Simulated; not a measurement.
# Monolayer LaGeI: surface electronic structure, part 3 of 3

Aim: the bands that angle-resolved photoemission would see on monolayer LaGeI, and the vacuum level.

DFT, PBEsol+U, plane-wave PAW, default files, scalar-relativistic (the session's first sound run).

So far, work function, upper face (eV): step 3 (relaxation, PBEsol+U) 4.21; step 4 (layer-resolved bands, DOS and potential, PBEsol+U) 4.21; step 5 (with spin–orbit coupling, PBEsol+U spin-orbit) 4.18; step 6 (before relaxation, PBEsol+U) 4.24.

## 7. Maps in the surface zone

Analysers record intensity over the zone at fixed energy, so the same weights are taken on a square grid of wave vectors.

Contents of input.yaml:

```yaml
crystal:
  lattice:
    - [4.4055501738, 0.0, 0.0]
    - [-2.2027750869, 3.8153183682, 0.0]
    - [0.0, 0.0, 23.3359135679]
  atoms:
    - { symbol: I, position: [0.3333333333, 0.6666666667, 0.6737205424] }
    - { symbol: La, position: [0.0, 0.0, 0.5860321142] }
    - { symbol: Ge, position: [0.6666666667, 0.3333333333, 0.5044967765] }
    - { symbol: Ge, position: [0.3333333333, 0.6666666667, 0.4955032235] }
    - { symbol: La, position: [0.0, 0.0, 0.4139678858] }
    - { symbol: I, position: [0.6666666667, 0.3333333333, 0.3262794576] }
kpoints:
  mp_grid: { grid: [12, 12, 1] }
scf:
  occupations: { method: fermi_dirac, width: 0.05 }
  n_extra_bands: 12
hamiltonian:
  xc: pbesol
  pseudopotentials: { kind: paw }
  hubbard: [{ species: La, l: f, u_eff: 6 }]
output:
  forces: true
  write_potential: true
  volumetric_format: []
  eigenstates:
    kpoints:
      - [0.2841104, -0.2620338, 0.0]
      - [0.3556994, -0.2978282, 0.0]
      - [0.4272884, -0.3336227, 0.0]
      - [0.4988773, -0.3694172, 0.0]
      - [-0.4295337, -0.4052117, 0.0]
      - [-0.3579448, -0.4410062, 0.0]
      # [... 113 more points ...]
      - [-0.071589, 0.0357945, 0.0]
      - [0.0, 0.0, 0.0]
    e_range: [-3.0, 1.5]
    unfold:
      supercell_matrix: [[1, 0, 0], [0, 1, 0], [0, 0, 1]]
      layers:
        axis: 3
        edges: [0.154869, 0.435263, 0.435363, 0.564637, 0.564737, 0.84513]
```

Command:

```sh
dft run input.yaml --threads 4 --pin off --max-ram 12288MiB --backend cpu --events-out ev --progress --plain --runs-dir out
```

Elapsed: 27 s, on 4 threads of AMD EPYC 9R14 (Zen 4), shared host; peak memory 3 GiB; 1.7 min of CPU time.

Numbers from this step:

```yaml
free_energy: -35700.3265 eV
energy_at_zero_smearing: -35700.3177 eV
smearing_term_ts: 0.01754 eV
fermi_energy: 2.472 eV
work_function_upper_face: 4.211 eV
work_function_lower_face: 4.211 eV
```

A(k, E = +0.00 eV), top over kx and ky. Zero: Fermi level; centre [0, 0, 0]; axes [1, 0, 0], [0, 1, 0].

Ten even steps from '_' (0.01 eV⁻¹) to '@' (1.33 eV⁻¹):
```
____________::--__________--::____________
..______**____::__________::____**______..
::++--..______..__________..______..--++::
________--____::__________::____--________
____________==--__________--==____________
______________--__________--______________
______________..==______==..______________
________________::##..##::________________
::______________++++--++++______________::
____++________::::@@**@@::::________++____
______..==++::++==**..**==++::++==..______
____++________::::@@**@@::::________++____
::______________++++--++++______________::
________________::##..##::________________
______________..==______==..______________
______________--__________--______________
____________==--__________--==____________
________--____::__________::____--________
::++--..______..__________..______..--++::
..______**____::__________::____**______..
____________::--__________--::____________
```
Columns: kx (Å⁻¹) from -1.02 to 1.02; rows upwards: ky (Å⁻¹) from -1.02 to 1.02.

A(k, E = -0.50 eV), top over kx and ky. Zero: Fermi level; centre [0, 0, 0]; axes [1, 0, 0], [0, 1, 0].

Ten even steps from '0' (0.01 eV⁻¹) to '9' (1.12 eV⁻¹):
```
000050001000100050000
105000000000000000501
110000000000000000011
002100000000000001200
000020001000100020000
000000403000304000000
000000034010430000000
200000001494100000002
003000028595820000300
000040079969970040000
000001226626622100000
000040079969970040000
003000028595820000300
200000001494100000002
000000034010430000000
000000403000304000000
000020001000100020000
002100000000000001200
110000000000000000011
105000000000000000501
000050001000100050000
```
Columns: kx (Å⁻¹) from -1.02 to 1.02; rows upwards: ky (Å⁻¹) from -1.02 to 1.02.

Levels are drawn here with a half width of 0.08 eV, so heights of A(k,E) don't compare between steps with other widths.

In the map at +0.00 eV the intensity peaks 0.14 Å⁻¹ from the map's centre (the map runs past the first zone), and 16 % of the points pass 30 % of that peak; the grid step of 0.10 Å⁻¹ is coarse against sharp contours.

## 8. Spin texture

This step: DFT, PBEsol+U, plane-wave PAW, default files, with spin-orbit coupling.

Spinor states on a small grid round the zone centre. With an inversion centre and no moments every level is a pair of opposite spins, so no net spin is expected.

Contents of input.yaml:

```yaml
crystal:
  lattice:
    - [4.4055501738, 0.0, 0.0]
    - [-2.2027750869, 3.8153183682, 0.0]
    - [0.0, 0.0, 23.3359135679]
  atoms:
    - { symbol: I, position: [0.3333333333, 0.6666666667, 0.6737205424] }
    - { symbol: La, position: [0.0, 0.0, 0.5860321142] }
    - { symbol: Ge, position: [0.6666666667, 0.3333333333, 0.5044967765] }
    - { symbol: Ge, position: [0.3333333333, 0.6666666667, 0.4955032235] }
    - { symbol: La, position: [0.0, 0.0, 0.4139678858] }
    - { symbol: I, position: [0.6666666667, 0.3333333333, 0.3262794576] }
kpoints:
  mp_grid: { grid: [12, 12, 1] }
  band_path:
    path:
      - [-0.1752913, -0.0641611, 0.0]
      - [-0.1314685, -0.0860725, 0.0]
      - [-0.0876456, -0.1079839, 0.0]
      - [-0.0438228, -0.1298953, 0.0]
      - [0.0, -0.1518067, 0.0]
      - [0.0438228, -0.1737181, 0.0]
      # [... 73 more points ...]
      - [0.1314685, 0.0860725, 0.0]
      - [0.1752913, 0.0641611, 0.0]
    npoints: 1
scf:
  occupations: { method: fermi_dirac, width: 0.05 }
  n_extra_bands: 24
hamiltonian:
  xc: pbesol
  pseudopotentials: { kind: paw_fr }
  hubbard: [{ species: La, l: f, u_eff: 6 }]
output:
  forces: true
  write_potential: true
  volumetric_format: []
  fatbands: true
magnetization:
  noncollinear: true
  spin_orbit: true
```

The job ended after 5.3 min (4 threads; peak memory 7.9 GiB; 21 min of CPU time).

This step gave:

| Quantity | Value |
| --- | --- |
| free energy | -35716.8921 eV |
| energy at zero smearing | -35716.8834 eV |
| smearing term TS | 0.01739 eV |
| Fermi energy | 2.490 eV |
| work function, upper face | 4.185 eV |
| work function, lower face | 4.185 eV |

The spin that the program lists for each member of a degenerate pair is arbitrary, and the pair's sum vanishes, so no texture is drawn.

## 9. Summary of results

```
work function : 4.21 eV
```

In words: The Fermi level of monolayer LaGeI lies 4.21 eV below the vacuum. At 21.2 eV the valence spectrum has its highest listed peaks within 10.8 eV at 1.3 eV (La 5d) and 3.5 eV (I 5p). At 1486.7 eV the valence spectrum has its highest listed peaks within 13 eV at 1.4 eV (mixed, La 5d leading) and 3.5 eV (I 5p), and the deeper Ge 3d line at 24.4 eV is higher still (without the spin–orbit splitting that a measurement shows). The shell named is the one with most of the intensity, cross sections included, not always the one with most states there. In the main run, from 1486.7 eV towards hard X-rays the I 5s share grows by 13 points, as its cross section falls more slowly with photon energy than those of the shells it gains on. With spin-orbit coupling on, the work function moves from 4.21 to 4.18 eV. With the starting positions, the work function moves from 4.21 to 4.24 eV. The structure comes from a computed Materials Project entry, not from a measurement. The in-plane lattice is the parent's, not this functional's own. Small or evenly spaced maxima in the DOS and spectra can be ripples of the k-mesh.

[Logs are printed without paths, hosts, clocks, repeated set-up lines and the standing remarks that a program may print on its own settings, such as how far it seeks lower states.]

[Hosts, paths, dates, database ids (printed as entryN), source tags and the programs' standing remarks are cut or masked in the printed files.]

[Maps of the electrostatic potential energy from the program leave out the sawtooth potential of an applied field or a dipole correction, so their vacuum need not be flat; work functions include it.]
